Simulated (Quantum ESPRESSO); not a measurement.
## Li2O (Fm-3m): the LO frequency by hand

Aim: work out the LO frequency and the static dielectric constant of Li2O (Fm-3m) from one linear-response run, then check them.

Main program and level: Quantum ESPRESSO 7.5; DFT LDA, scalar-relativistic, plane waves, PseudoDojo norm-conserving pseudopotentials.

**1. The relaxed structure**

Symmetry: Fm-3m, No. 225, cubic system. The conventional cell has a = 4.491 Å, b = 4.491 Å, c = 4.491 Å, α = 90.00°, β = 90.00°, γ = 90.00°. Nearest to Li lie 4 O at 1.94 Å. O has 8 Li at 1.94 Å nearest. Farther neighbours and most contacts between anions are not listed.

This is the cell after its relaxation at this level of theory, not the database cell from which that began.

**2. What the response run gave**

A linear-response run on the relaxed cell, with the response to an electric field; only its zone-centre results are used. Cutoff 92 Ry, k mesh 8×8×8.

The program printed:

```text
[banners, grids, parts of the stress and lines that vanish by symmetry left out]
Program PHONON v.7.5
     Reading xml data from directory:

[...]
Exchange-correlation= PW
                           (   1   4   0   0   0   0   0)
[...]
(   8 q-points):
[...]
kinetic-energy cut-off    =      92.0000  Ry
     charge density cut-off    =     368.0000  Ry
     convergence threshold     =      1.0E-18
[...]
Exchange-correlation= PW
                           (   1   4   0   0   0   0   0)
[...]
q = (   0.0000000   0.0000000   0.0000000 )
     49 Sym.Ops. (with q -> -q+G )
     G cutoff =  335.7045  (  18149 G-vectors)     FFT grid: ( 40, 40, 40)
     number of k points=    29
[...]
Mode symmetry, O_h (m-3m)  point group:
[...]
Dielectric constant
[...]
End of electric fields calculation
          Dielectric constant in cartesian axis
          (       2.896851366      -0.000000000      -0.000000000 )
          (      -0.000000000       2.896851366      -0.000000000 )
          (      -0.000000000      -0.000000000       2.896851366 )
          Effective charges (d Force / dE) in cartesian axis without acoustic sum rule applied (asr)
           atom    1  Li    Mean Z*:        0.88901
      Ex  (        0.88901       -0.00000       -0.00000 )
      Ey  (       -0.00000        0.88901        0.00000 )
      Ez  (       -0.00000        0.00000        0.88901 )
           atom    2  Li    Mean Z*:        0.88901
      Ex  (        0.88901       -0.00000       -0.00000 )
      Ey  (       -0.00000        0.88901        0.00000 )
      Ez  (       -0.00000        0.00000        0.88901 )
           atom    3  O     Mean Z*:       -1.77760
      Ex  (       -1.77760        0.00000       -0.00000 )
      Ey  (        0.00000       -1.77760       -0.00000 )
      Ez  (        0.00000       -0.00000       -1.77760 )
          Effective charges Sum: Mean:        0.00041
[...]
Effective charges (d Force / dE) in cartesian axis with asr applied:
           atom    1  Li    Mean Z*:        0.88887
[...]
atom    2  Li    Mean Z*:        0.88887
[...]
atom    3  O     Mean Z*:       -1.77774
[...]
Representation #   1 modes #   1   2   3
[...]
End of self-consistent calculation
     Convergence has been achieved
     Representation #   2 modes #   4   5   6
[...]
End of self-consistent calculation
     Convergence has been achieved
     Representation #   3 modes #   7   8   9
[...]
End of self-consistent calculation
     Convergence has been achieved
[...]
freq (   9-   9) =        702.2  [cm-1]   --> A'
[...]
Mode symmetry, C_2v (mm2)  point group:
[...]
q = (    0.353553391   0.000000000   0.353553391 )
[...]
Mode symmetry, C_2v (mm2)  point group:
     freq (   1-   1) =        252.3  [cm-1]   --> B_2  D_4  S_4
     freq (   2-   2) =        301.8  [cm-1]   --> B_1  D_3  S_3
     freq (   3-   3) =        401.0  [cm-1]   --> A_1  D_1  S_1
     freq (   4-   4) =        443.0  [cm-1]   --> B_2  D_4  S_4
     freq (   5-   5) =        450.2  [cm-1]   --> A_2  D_2  S_2
     freq (   6-   6) =        482.0  [cm-1]   --> B_2  D_4  S_4
     freq (   7-   7) =        531.4  [cm-1]   --> B_1  D_3  S_3
     freq (   8-   8) =        621.3  [cm-1]   --> A_1  D_1  S_1
     freq (   9-   9) =        671.2  [cm-1]   --> A_1  D_1  S_1
[...]
Mode symmetry, D_4h(4/mmm) point group:
[...]
Convergence has been achieved
[...]
q = (    0.000000000  -0.707106781   0.000000000 )
[...]
freq (    8) =      18.581407 [THz] =     619.809013 [cm-1]
     freq (    9) =      22.687958 [THz] =     756.788812 [cm-1]
[...]
Mode symmetry, D_4h(4/mmm) point group:
     freq (   1-   1) =        264.0  [cm-1]   --> B_1u X_2' M_2'
     freq (   2-   3) =        307.6  [cm-1]   --> E_g  X_5  M_5
     freq (   4-   5) =        386.3  [cm-1]   --> E_u  X_5' M_5'
     freq (   6-   6) =        488.7  [cm-1]   --> A_2u X_4' M_4'
     freq (   7-   8) =        619.8  [cm-1]   --> E_u  X_5' M_5'
     freq (   9-   9) =        756.8  [cm-1]   --> A_1g X_1  M_1
[...]
Mode symmetry, D_2d (-42m) point group:
[...]
Convergence has been achieved
[...]
Convergence has been achieved
[...]
Convergence has been achieved
     Representation #   4 mode #   4
[...]
Convergence has been achieved
     Representation #   5 mode #   5
[...]
Convergence has been achieved
     Representation #   6 modes #   6   7
[...]
End of self-consistent calculation
     Convergence has been achieved
     Representation #   7 modes #   8   9
[...]
End of self-consistent calculation
     Convergence has been achieved
[...]
q = (   -0.353553391  -0.707106781   0.000000000 )
[...]
freq (    1) =       8.450240 [THz] =     281.869667 [cm-1]
     freq (    2) =       8.728996 [THz] =     291.167975 [cm-1]
     freq (    3) =      11.859944 [THz] =     395.605161 [cm-1]
     freq (    4) =      13.282107 [THz] =     443.043405 [cm-1]
[...]
freq (    8) =      20.137954 [THz] =     671.729852 [cm-1]
     freq (    9) =      20.654849 [THz] =     688.971600 [cm-1]
[...]
Mode symmetry, D_2d (-42m) point group:
     freq (   1-   1) =        281.9  [cm-1]   --> B_1  X_2  W_1'
     freq (   2-   2) =        291.2  [cm-1]   --> A_2  X_4  W_2'
     freq (   3-   3) =        395.6  [cm-1]   --> B_2  X_3  W_2
     freq (   4-   5) =        443.0  [cm-1]   --> E    X_5  W_3
     freq (   6-   7) =        490.7  [cm-1]   --> E    X_5  W_3
     freq (   8-   8) =        671.7  [cm-1]   --> B_2  X_3  W_2
     freq (   9-   9) =        689.0  [cm-1]   --> A_1  X_1  W_1

   JOB DONE.
```

| quantity | value |
| --- | --- |
| cell volume Ω (Å³) | 22.646 |
| mass of Li (u) | 6.940 |
| mass of O (u) | 15.999 |
| Born charge of Li, raw (e) | 0.889 |
| Born charge of O, raw (e) | -1.778 |
| ε∞ | 2.897 |
| ω(TO) after the sum rule (cm⁻¹) | 481.1 |

**3. The calculation**

The charges must sum to zero over the cell; taking off their mean, 0.000 e, leaves Z* = -1.778 e on O. In the polar mode O moves against the two Li, so the reduced mass is μ = 16.00 × 13.88 / 29.88 = 7.432 u.

A longitudinal wave builds up a field that adds to the restoring force: ω(LO)² = ω(TO)² + 4π Z*² / (μ Ω ε∞), in Hartree atomic units. With μ = 13548 electron masses and Ω = 152.82 bohr³ the second term is 6.6213e-06 Ha², or 318943 cm⁻² (1 Ha = 219474.6 cm⁻¹).

So ω(LO) = √(231419 + 318943) = 741.9 cm⁻¹, and by the Lyddane-Sachs-Teller relation ε₀ = ε∞ (ω(LO)/ω(TO))² = 6.89.

**4. Check against the program**

The analysis program adds the same non-analytic term to the full matrix, here for q along (1 0 0).

The program printed:

```text
[banners, grids, parts of the stress and lines that vanish by symmetry left out]
[banner, memory and clock lines left out]
Program DYNMAT v.7.5

     Reading Dynamical Matrix from file x.dyn1
     ...Force constants read
     ...epsilon and Z* read

     Polarizability (A^3 units)
     multiply by 0.612639 for Clausius-Mossotti correction
         3.418342   -0.000000   -0.000000
        -0.000000    3.418342   -0.000000
        -0.000000   -0.000000    3.418342

     IR activities are in (D/A)^2/amu units

# mode   [cm-1]    [THz]      IR
    1     -0.00   -0.0000    0.0000
    2     -0.00   -0.0000    0.0000
[...]
8    562.81   16.8726    0.0000
    9    741.87   22.2406    9.8104

[end of the log left out, with the tail of the file of modes that dynmat.x writes under the same name]
```

ε₀ comes from the program's run without a direction of q.

| quantity | by hand | program |
| --- | --- | --- |
| ω(LO) (cm⁻¹) | 741.9 | 741.9 |
| ε₀ | 6.89 | 6.89 |

**5. Results**

```json
{
  "TO mode": "481.1 cm⁻¹",
  "LO mode": "741.9 cm⁻¹",
  "static dielectric constant": "6.889"
}
```

**Reading.** The LO mode of Li2O (Fm-3m) lies at 742 cm⁻¹, 261 cm⁻¹ above the TO mode; the formula meets the program within 0.1 cm⁻¹, as it must for a cubic crystal with one polar mode. ω(LO)² − ω(TO)² goes with Z*²/ε∞: an error of 5 % in ε∞ would move the LO mode by 10.3 cm⁻¹, and semilocal functionals tend to overestimate ε∞. These are harmonic values at zero temperature, at the volume of this functional, for the structure held cubic; stability elsewhere in the zone is no part of this calculation.

Wall times in the study that this comes from, which may hold more runs than are used here (LDA, Li2O, 3 atoms, k-mesh 8×8×8, cutoff 92 Ry), on shared hosts:

| program | run | q-mesh | hardware | runs | wall time |
| --- | --- | --- | --- | --- | --- |
| Quantum ESPRESSO's pw.x | SCF | – | 4 MPI ranks of Arm Neoverse V1 | 1 | 4 s |
| Quantum ESPRESSO's ph.x | phonons by linear response | 4×4×4 | 4 MPI ranks of Arm Neoverse V1 | 1 | 28 min |
| Quantum ESPRESSO's dynmat.x | zone-centre modes, IR and Raman | – | 1 thread of Arm Neoverse V1 | 2 | 0.45 s each |

Each time is that of one step. Some steps read the files of earlier runs, which need not all be listed here.

[Host names and launcher messages were left out of these logs when they were recorded.]

[Logs are printed without paths, hosts, clocks, repeated set-up lines and the standing remarks that a program may print on its own settings, such as how far it seeks lower states.]

[Hosts, paths, dates, database ids (printed as entryN), source tags and the programs' standing remarks are cut or masked in the printed files.]
